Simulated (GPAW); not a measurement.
## Dielectric function and optical constants of TaAs

Aim: the dielectric function of TaAs, and the optical constants that follow from it.

Main program and level: GPAW 26.7.0; DFT, PBE, plane-wave PAW (GPAW data sets), scalar-relativistic, RPA, optical limit.

## 1. The starting structure

Symmetry: I4_1md, No. 109, tetragonal system. Conventional cell: a = 3.444 Å, b = 3.444 Å, c = 11.736 Å, α = 90.00°, β = 90.00°, γ = 90.00°. Nearest to Ta lie 6 As at 2.61 to 2.62 Å. As has 6 Ta at 2.61 to 2.62 Å nearest. Farther neighbours are not listed.

As a file:

```cif
data_structure
_symmetry_space_group_name_H-M 'P 1'
_symmetry_Int_Tables_number 1
_cell_length_a 6.3531
_cell_length_b 6.3531
_cell_length_c 6.3531
_cell_angle_alpha 148.550
_cell_angle_beta 148.550
_cell_angle_gamma 45.074
_cell_volume 69.59
loop_
_atom_site_label
_atom_site_type_symbol
_atom_site_fract_x
_atom_site_fract_y
_atom_site_fract_z
_atom_site_occupancy
Ta1 Ta 0.49997 0.49997 0.00000 1
Ta2 Ta 0.24997 0.74997 0.50000 1
As3 As 0.08263 0.08263 0.00000 1
As4 As 0.83263 0.33263 0.50000 1
```

## 2. Ground state

First the ground state: is it a metal or has it a gap?

This step: DFT, PBE, plane-wave PAW (GPAW data sets), scalar-relativistic, ground state (GPAW 26.7.0).

Input file gs.py:

```python
from ase import Atoms
from ase.dft.bandgap import bandgap
from gpaw import GPAW, PW, FermiDirac

atoms = Atoms(['Ta', 'Ta', 'As', 'As'],
              cell=[[-1.721813362200, 1.721813362200, 5.867941536100],
                    [1.721813362200, -1.721813362200, 5.867941536100],
                    [1.721813362200, 1.721813362200, -5.867941536100]],
              scaled_positions=[[0.499967300000, 0.499967300000, 0.000000000000],
                                [0.249967300000, 0.749967300000, 0.500000000000],
                                [0.082632120000, 0.082632120000, 0.000000000000],
                                [0.832632120000, 0.332632120000, 0.500000000000]],
              pbc=[True, True, True])
atoms.calc = GPAW(mode=PW(500), xc='PBE', kpts={'size': (9, 9, 9), 'gamma': True},
                  occupations=FermiDirac(0.05), maxiter=150, txt='gs.txt')
print('energy (eV)', atoms.get_potential_energy())
print('Fermi level (eV)', atoms.calc.get_fermi_level())
print('valence electrons', atoms.calc.get_number_of_electrons())
print('gap (eV)', bandgap(atoms.calc, output=None)[0])
print('direct gap (eV)', bandgap(atoms.calc, direct=True, output=None)[0])
atoms.calc.write('gs.gpw')
```

The run is started by

```sh
$ OMP_NUM_THREADS=1 python gs.py
```

Numbers of over 12 decimals in the logs are rounded to 6 here.

The program printed:

```text
__  _  _
 | _ |_)|_||  |
 |__||  | ||/\| - 26.7.0

Versions:
  Python: 3.12.14
  ASE:    3.29.0
  Numpy:  2.5.5
  Scipy:  1.18.1
  Libxc:  7.0.0

Input parameters:
  mode=PW(ecut=500.0),
  kpts=MonkhorstPack(size=(9, 9, 9), gamma=True),
  maxiter=150,
  occupations=Occupations(name='fermi-dirac', width=0.05, fixmagmom=False),
  xc=XC(name='PBE')

Diagonalizing LCAO Hamiltonian
Converting LCAO to pw mode

       Ta
        As

            Ta

       As

Atoms  # Å, Bohr magnetons
|   | symbol |         x |         y |        z |    initial magnetic moments |
| 0 |     Ta |  0.000000 | -0.000000 | 5.867558 | ( 0.0000,  0.0000,  0.0000) |
| 1 |     Ta |  1.721813 |  0.000000 | 2.933587 | ( 0.0000,  0.0000,  0.0000) |
| 2 |     As |  0.000000 | -0.000000 | 0.969761 | ( 0.0000,  0.0000,  0.0000) |
| 3 |     As | -0.000000 |  1.721813 | 3.903732 | ( 0.0000,  0.0000,  0.0000) |

Unit cell  # Å
| periodic |         x |         y |         z |  lengths |     angles |
|      yes | -1.721813 |  1.721813 |  5.867942 | 6.353111 | 148.550184 |
|      yes |  1.721813 | -1.721813 |  5.867942 | 6.353111 | 148.550184 |
|      yes |  1.721813 |  1.721813 | -5.867942 | 6.353111 |  45.073836 |

Number of symmetries: 4
Symmetry operations  # r_c * U_cc + t_c -> r_c
|   | kind |            matrix            |
| 0 |  σ   |  1, 1, 1,  0, 0,-1,  0,-1, 0 |
| 1 |  E   |  1, 0, 0,  0, 1, 0,  0, 0, 1 |
| 2 |  C2  |  0, 1, 0,  1, 0, 0, -1,-1,-1 |
| 3 |  σ   |  0, 0,-1,  1, 1, 1, -1, 0, 0 |

BZ-sampling:
  Number of BZ points: 729
  Number of IBZ points: 125

  Monkhorst-Pack size: [9, 9, 9]
  Monkhorst-Pack shift: [0, 0, 0]

K-points  # in reciprocal-cell coordinates
|     |                                coordinates |     weight |
|   0 | (  0.00000000,   0.00000000,   0.00000000) | 0.00137174 |
|   1 | (  0.11111111,  -0.11111111,  -0.11111111) | 0.00274348 |
|   2 | (  0.11111111,  -0.11111111,   0.00000000) | 0.00548697 |
|   3 | (  0.11111111,  -0.11111111,   0.11111111) | 0.00274348 |
|   4 | (  0.11111111,   0.00000000,  -0.11111111) | 0.00548697 |
|   5 | (  0.11111111,   0.00000000,   0.00000000) | 0.00548697 |
|   6 | (  0.11111111,   0.11111111,  -0.11111111) | 0.00274348 |
|   7 | (  0.22222222,  -0.22222222,  -0.22222222) | 0.00274348 |
|   8 | (  0.22222222,  -0.22222222,  -0.11111111) | 0.00548697 |
|   9 | (  0.22222222,  -0.22222222,   0.00000000) | 0.00548697 |
| ... |                                            |            |
| 124 | (  0.44444444,   0.44444444,   0.44444444) | 0.01097394 |

Plane wave coefficients: 1787
Cutoff: 500.0 eV

Spin-components: 1 (collinear spins)
Bands:           26
Projectors:      22
Spin-degeneracy: 2
Datatype:        complex128

Parallelization:
  kpt:    1
  domain: 1
  band:   1

Density:
  Valence electrons: 36.0
  Components: 1
  Grid points: [35 35 35]
  Charge: 0.0  # |e|

Potential:
  Grid points: [35 35 35]

species:
  Ta:
    name:    Tantalum
    id:
    Z:       73.0
    valence: 13
    core:    60
    charge:  0.0  # [|e|]
    compensation charges:
      type: gauss
      rc: 0.42  # [Å]
      lmax: 2
    cutoffs:
      filter: 2.36  # [Å]
      core: 3.45  # [Å]
    projectors
    | kind |    occ | energy [eV] | rcut [Å] |
    |   5s |  2.000 |     -72.790 |    1.365 |
    |   6s |  2.000 |      -5.429 |    1.365 |
    |   5p |  6.000 |     -39.427 |    1.349 |
    |   6p |  0.000 |      -1.396 |    1.349 |
    |   5d |  3.000 |      -3.603 |    1.307 |
    |    d |        |      23.609 |    1.307 |

    Using partial waves for Ta as LCAO basis

  As:
    name:    Arsenic
    id:
    Z:       33.0
    valence: 5
    core:    28
    charge:  0.0  # [|e|]
    compensation charges:
      type: gauss
      rc: 0.33  # [Å]
      lmax: 2
    cutoffs:
      filter: 1.87  # [Å]
      core: 2.96  # [Å]
    projectors
    | kind |    occ | energy [eV] | rcut [Å] |
    |   4s |  2.000 |     -14.487 |    1.058 |
    |   4p |  3.000 |      -5.196 |    1.058 |
    |    s |        |      12.725 |    1.058 |
    |    p |        |      22.016 |    1.058 |
    |    d |        |       0.000 |    1.058 |

    Using partial waves for As as LCAO basis

Reference energy: -971350.830002  # eV

eigensolver:
  PPCG
  Converge bands: occupied
  niter=2

density mixing:
  MSR1-Mixer
  Pratt-step length: 0.05
  Maximum mixing coefficient: 0.75
  Old densities: 10
  SVD Regularization: 0.005
  Good broyden scale: 1.0
  Trust region scale: 1.0
  Backstep threshold: 4.0
  History deletion threshold: 6.0
  Fourier metric: weight=20.0, sigma=0.015

occupation numbers:
  Fermi-Dirac:
    width: 0.0500  # eV

poisson solver:
  ecut: 4000.0  # eV

xc functional:
  name: PBE with 2 nearest neighbor stencil

convergence criteria:
- Maximum [total energy] change in last 3 cyles: 0.0005 eV / valence electron
- Maximum integral of absolute [dens]ity change: 0.0001 electrons / valence electron
- Maximum integral of absolute [eigenst]ate change: 4e-08 eV^2 / valence electron
maximum number of iterations: 150

SCF iterations
|iter     |      energy | eigst |  dens |
|iter:   1||  -31.515446 | +0.04 |       |
|iter:   2||  -31.443360 | -2.35 | -1.23 |
|iter:   3||  -31.218247 | -1.20 | -1.26 |
|iter:   4||  -31.226620 | -2.78 | -1.84 |
|iter:   5||  -31.231180c| -3.57 | -2.15 |
|iter:   6||  -31.231214c| -4.80 | -3.06 |
|iter:   7||  -31.231197c| -5.49 | -3.45 |
|iter:   8||  -31.231193c| -6.41 | -3.70 |
|iter:   9||  -31.231193c| -7.13 | -4.40c|
|iter:  10||  -31.231193c| -7.61c| -4.74c|

Converged in 10 steps
SCF loop duration: 266.238 s (26.624 s/step)
Energy contributions relative to reference atoms: (reference = -971350.830002)

Energy contributions:
  Kinetic:          42.554576
  Coulomb:         -40.227310
  Zero:             -0.532300
  External:          0.000000
  Xc:              -33.023129
  Entropy:          -0.006059
  Spinorbit:         0.000000
  ----------------------------
  Free energy:     -31.234222
  Extrapolated:    -31.231193

dipole moment: (-11.357287, -12.340182, 20.119740)  # |e|*Ang

Fermi level: 11.197
Eigenvalues  # (at kpt = [0.000, 0.000, 0.000])
| band index |      eig [eV] | occ [0-2] |
|          0 |       -57.008 |     2.000 |
|        ... |               |           |
|         10 |         4.226 |     2.000 |
|         11 |         8.075 |     2.000 |
|         12 |         8.731 |     2.000 |
|         13 |         8.731 |     2.000 |
|         14 |         8.850 |     2.000 |
|         15 |         9.254 |     2.000 |
|         16 |         9.568 |     2.000 |
|         17 |         9.568 |     2.000 |
|         18 |        12.121 |     0.000 |
|         19 |        12.792 |     0.000 |
|         20 |        13.523 |     0.000 |
|         21 |        14.290 |     0.000 |
|         22 |        14.290 |     0.000 |
|         23 |        14.566 |     0.000 |
|         24 |        15.281 |     0.000 |
|         25 |        15.489 |     0.000 |

No gap
No difference between direct/indirect transitions

--- standard output ---
energy (eV) -31.231193
Fermi level (eV) 11.196808
valence electrons 36.0
gap (eV) 0.0
direct gap (eV) 0.0
```

Wall time 4.7 min (1 thread of Intel Xeon at 2.70GHz, shared host); peak memory 0.34 GiB.

Numbers from this step:

| Quantity | Value |
| --- | --- |
| energy | -31.23 eV |
| Fermi energy | 11.20 eV |
| electrons | 36 |

There are states at the Fermi level within the smearing, so the occupations stay smeared and the carriers get a Drude term.

## 3. Ground state

The self-consistent density comes first; it also tells whether there is a gap, which decides the occupations and the need for a Drude term.

The cell differs from the one that the last finished run ended in (a 6.353 → 6.223 Å, b 6.353 → 6.223 Å, c 6.353 → 6.223 Å).

Changes to gs.py since step 2:

```diff
@@ -5,5 +5,5 @@
 atoms = Atoms(['Ta', 'Ta', 'As', 'As'],
-              cell=[[-1.721813362200, 1.721813362200, 5.867941536100],
-                    [1.721813362200, -1.721813362200, 5.867941536100],
-                    [1.721813362200, 1.721813362200, -5.867941536100]],
+              cell=[[-1.686664451400, 1.686664451400, 5.748154015500],
+                    [1.686664451400, -1.686664451400, 5.748154015500],
+                    [1.686664451400, 1.686664451400, -5.748154015500]],
               scaled_positions=[[0.499967300000, 0.499967300000, 0.000000000000],
```

The run is started by

```sh
$ OMP_NUM_THREADS=1 python gs.py
```

The program printed:

```text
__  _  _
 | _ |_)|_||  |
 |__||  | ||/\| - 26.7.0

Versions:
  Python: 3.12.14
  ASE:    3.29.0
  Numpy:  2.5.5
  Scipy:  1.18.1
  Libxc:  7.0.0

Input parameters:
  mode=PW(ecut=500.0),
  kpts=MonkhorstPack(size=(9, 9, 9), gamma=True),
  maxiter=150,
  occupations=Occupations(name='fermi-dirac', width=0.05, fixmagmom=False),
  xc=XC(name='PBE')

Diagonalizing LCAO Hamiltonian
Converting LCAO to pw mode

       Ta

        As

           Ta

       As

Atoms  # Å, Bohr magnetons
|   | symbol |         x |        y |        z |    initial magnetic moments |
| 0 |     Ta | -0.000000 | 0.000000 | 5.747778 | ( 0.0000,  0.0000,  0.0000) |
| 1 |     Ta |  1.686664 | 0.000000 | 2.873701 | ( 0.0000,  0.0000,  0.0000) |
| 2 |     As | -0.000000 | 0.000000 | 0.949964 | ( 0.0000,  0.0000,  0.0000) |
| 3 |     As |  0.000000 | 1.686664 | 3.824041 | ( 0.0000,  0.0000,  0.0000) |

Unit cell  # Å
| periodic |         x |         y |         z |  lengths |     angles |
|      yes | -1.686664 |  1.686664 |  5.748154 | 6.223419 | 148.550184 |
|      yes |  1.686664 | -1.686664 |  5.748154 | 6.223419 | 148.550184 |
|      yes |  1.686664 |  1.686664 | -5.748154 | 6.223419 |  45.073836 |

Number of symmetries: 4
Symmetry operations  # r_c * U_cc + t_c -> r_c
|   | kind |            matrix            |
| 0 |  σ   |  1, 1, 1,  0, 0,-1,  0,-1, 0 |
| 1 |  E   |  1, 0, 0,  0, 1, 0,  0, 0, 1 |
| 2 |  C2  |  0, 1, 0,  1, 0, 0, -1,-1,-1 |
| 3 |  σ   |  0, 0,-1,  1, 1, 1, -1, 0, 0 |

BZ-sampling:
  Number of BZ points: 729
  Number of IBZ points: 125

  Monkhorst-Pack size: [9, 9, 9]
  Monkhorst-Pack shift: [0, 0, 0]

K-points  # in reciprocal-cell coordinates
|     |                                coordinates |     weight |
|   0 | (  0.00000000,   0.00000000,   0.00000000) | 0.00137174 |
|   1 | (  0.11111111,  -0.11111111,  -0.11111111) | 0.00274348 |
|   2 | (  0.11111111,  -0.11111111,   0.00000000) | 0.00548697 |
|   3 | (  0.11111111,  -0.11111111,   0.11111111) | 0.00274348 |
|   4 | (  0.11111111,   0.00000000,  -0.11111111) | 0.00548697 |
|   5 | (  0.11111111,   0.00000000,   0.00000000) | 0.00548697 |
|   6 | (  0.11111111,   0.11111111,  -0.11111111) | 0.00274348 |
|   7 | (  0.22222222,  -0.22222222,  -0.22222222) | 0.00274348 |
|   8 | (  0.22222222,  -0.22222222,  -0.11111111) | 0.00548697 |
|   9 | (  0.22222222,  -0.22222222,   0.00000000) | 0.00548697 |
| ... |                                            |            |
| 124 | (  0.44444444,   0.44444444,   0.44444444) | 0.01097394 |

Plane wave coefficients: 1679
Cutoff: 500.0 eV

Spin-components: 1 (collinear spins)
Bands:           26
Projectors:      22
Spin-degeneracy: 2
Datatype:        complex128

Parallelization:
  kpt:    1
  domain: 1
  band:   1

Density:
  Valence electrons: 36.0
  Components: 1
  Grid points: [35 35 35]
  Charge: 0.0  # |e|

Potential:
  Grid points: [35 35 35]

species:
  Ta:
    name:    Tantalum
    id:
    Z:       73.0
    valence: 13
    core:    60
    charge:  0.0  # [|e|]
    compensation charges:
      type: gauss
      rc: 0.42  # [Å]
      lmax: 2
    cutoffs:
      filter: 2.36  # [Å]
      core: 3.45  # [Å]
    projectors
    | kind |    occ | energy [eV] | rcut [Å] |
    |   5s |  2.000 |     -72.790 |    1.365 |
    |   6s |  2.000 |      -5.429 |    1.365 |
    |   5p |  6.000 |     -39.427 |    1.349 |
    |   6p |  0.000 |      -1.396 |    1.349 |
    |   5d |  3.000 |      -3.603 |    1.307 |
    |    d |        |      23.609 |    1.307 |

    Using partial waves for Ta as LCAO basis

  As:
    name:    Arsenic
    id:
    Z:       33.0
    valence: 5
    core:    28
    charge:  0.0  # [|e|]
    compensation charges:
      type: gauss
      rc: 0.33  # [Å]
      lmax: 2
    cutoffs:
      filter: 1.87  # [Å]
      core: 2.96  # [Å]
    projectors
    | kind |    occ | energy [eV] | rcut [Å] |
    |   4s |  2.000 |     -14.487 |    1.058 |
    |   4p |  3.000 |      -5.196 |    1.058 |
    |    s |        |      12.725 |    1.058 |
    |    p |        |      22.016 |    1.058 |
    |    d |        |       0.000 |    1.058 |

    Using partial waves for As as LCAO basis

Reference energy: -971350.830002  # eV

eigensolver:
  PPCG
  Converge bands: occupied
  niter=2

density mixing:
  MSR1-Mixer
  Pratt-step length: 0.05
  Maximum mixing coefficient: 0.75
  Old densities: 10
  SVD Regularization: 0.005
  Good broyden scale: 1.0
  Trust region scale: 1.0
  Backstep threshold: 4.0
  History deletion threshold: 6.0
  Fourier metric: weight=20.0, sigma=0.015

occupation numbers:
  Fermi-Dirac:
    width: 0.0500  # eV

poisson solver:
  ecut: 4000.0  # eV

xc functional:
  name: PBE with 2 nearest neighbor stencil

convergence criteria:
- Maximum [total energy] change in last 3 cyles: 0.0005 eV / valence electron
- Maximum integral of absolute [dens]ity change: 0.0001 electrons / valence electron
- Maximum integral of absolute [eigenst]ate change: 4e-08 eV^2 / valence electron
maximum number of iterations: 150

SCF iterations
|iter     |      energy | eigst |  dens |
|iter:   1||  -31.208779 | +0.09 |       |
|iter:   2||  -31.154330 | -2.38 | -1.25 |
|iter:   3||  -30.981403 | -1.31 | -1.29 |
|iter:   4||  -30.990128 | -2.86 | -1.87 |
|iter:   5||  -30.994327c| -3.67 | -2.20 |
|iter:   6||  -30.994385c| -4.87 | -3.08 |
|iter:   7||  -30.994361c| -5.51 | -3.43 |
|iter:   8||  -30.994359c| -6.52 | -3.75 |
|iter:   9||  -30.994359c| -7.55c| -4.55c|

Converged in 9 steps
SCF loop duration: 240.277 s (26.697 s/step)
Energy contributions relative to reference atoms: (reference = -971350.830002)

Energy contributions:
  Kinetic:          69.952765
  Coulomb:         -63.178713
  Zero:             -0.541692
  External:          0.000000
  Xc:              -37.223813
  Entropy:          -0.005811
  Spinorbit:         0.000000
  ----------------------------
  Free energy:     -30.997265
  Extrapolated:    -30.994359

dipole moment: (-11.113150, -12.089637, 19.537543)  # |e|*Ang

Fermi level: 12.082
Eigenvalues  # (at kpt = [0.000, 0.000, 0.000])
| band index |      eig [eV] | occ [0-2] |
|          0 |       -55.933 |     2.000 |
|        ... |               |           |
|         10 |         4.789 |     2.000 |
|         11 |         8.740 |     2.000 |
|         12 |         9.522 |     2.000 |
|         13 |         9.523 |     2.000 |
|         14 |         9.531 |     2.000 |
|         15 |         9.970 |     2.000 |
|         16 |        10.405 |     2.000 |
|         17 |        10.405 |     2.000 |
|         18 |        13.089 |     0.000 |
|         19 |        13.827 |     0.000 |
|         20 |        14.589 |     0.000 |
|         21 |        15.450 |     0.000 |
|         22 |        15.450 |     0.000 |
|         23 |        15.723 |     0.000 |
|         24 |        16.482 |     0.000 |
|         25 |        16.482 |     0.000 |

No gap
No difference between direct/indirect transitions

--- standard output ---
energy (eV) -30.994359
Fermi level (eV) 12.082312
valence electrons 36.0
gap (eV) 0.0
direct gap (eV) 0.0
```

Wall time 4.3 min (1 thread); peak memory 0.34 GiB.

This step gave:

| Item | Value |
| --- | --- |
| energy | -30.99 eV |
| Fermi energy | 12.08 eV |

There are states at the Fermi level within the smearing, so the occupations stay smeared and the carriers get a Drude term.

## 4. Bands for the response

The response needs many more empty bands than the density does.

This step: DFT, PBE, plane-wave PAW (GPAW data sets), scalar-relativistic, bands at fixed density (GPAW 26.7.0).

Input file nscf.py:

```python
from ase.dft.bandgap import bandgap
from gpaw import GPAW, FermiDirac

calc = GPAW('gs.gpw').fixed_density(kpts={'size': (12, 12, 12), 'gamma': True}, nbands=55, convergence={'bands': 49},
                                    occupations=FermiDirac(0.05), txt='nscf.txt')
print('gap (eV)', bandgap(calc, output=None)[0])
print('direct gap (eV)', bandgap(calc, direct=True, output=None)[0])
print('top band over the Fermi level (eV)', min(calc.get_eigenvalues(kpt=k)[48] for k in range(len(calc.get_ibz_k_points()))) - calc.get_fermi_level())
calc.write('full.gpw', mode='all')
```

The run is started by

```sh
$ OMP_NUM_THREADS=1 python nscf.py
```

The program printed:

```text
Diagonalizing LCAO Hamiltonian
Converting LCAO to pw mode
convergence criteria:
- Maximum integral of absolute [eigenst]ate change: 4e-08 eV^2 / valence electron
maximum number of iterations: 150

SCF iterations
|iter     |      energy | eigst |  dens |
|iter:   1||             | +3.11 |       |
|iter:   2||             | +1.92 |       |
|iter:   3||             | +0.82 |       |
|iter:   4||             | -0.35 |       |
|iter:   5||             | -1.28 |       |
|iter:   6||             | -2.29 |       |
|iter:   7||             | -3.13 |       |
|iter:   8||             | -4.14 |       |
|iter:   9||             | -4.97 |       |
|iter:  10||             | -5.98 |       |
|iter:  11||             | -6.80 |       |
|iter:  12||             | -7.44c|       |
SCF steps: 12
  __  _  _
 | _ |_)|_||  |
 |__||  | ||/\| - 26.7.0

Versions:
  Python: 3.12.14
  ASE:    3.29.0
  Numpy:  2.5.5
  Scipy:  1.18.1
  Libxc:  7.0.0

Input parameters:
  mode=PW(ecut=500.0),
  convergence={'bands': 49},
  gpts=array([35, 35, 35]),
  kpts=MonkhorstPack(size=(12, 12, 12), gamma=True),
  maxiter=150,
  nbands=55,
  occupations=Occupations(name='fermi-dirac', width=0.05, fixmagmom=False),
  parallel={},
  xc=XC(name='PBE')

--- standard output ---
gap (eV) 0.0
direct gap (eV) 0.0
top band over the Fermi level (eV) 24.442776
```

Wall time 20 min (1 thread); peak memory 0.77 GiB.

[end of part 1 of 2]

[Machine, clock and banner lines and Python warnings are left out of the logs.]

[Logs are printed without paths, hosts, clocks, repeated set-up lines and the standing remarks that a program may print on its own settings, such as how far it seeks lower states.]

[Hosts, paths, dates, database ids (printed as entryN), source tags and the programs' standing remarks are cut or masked in the printed files.]
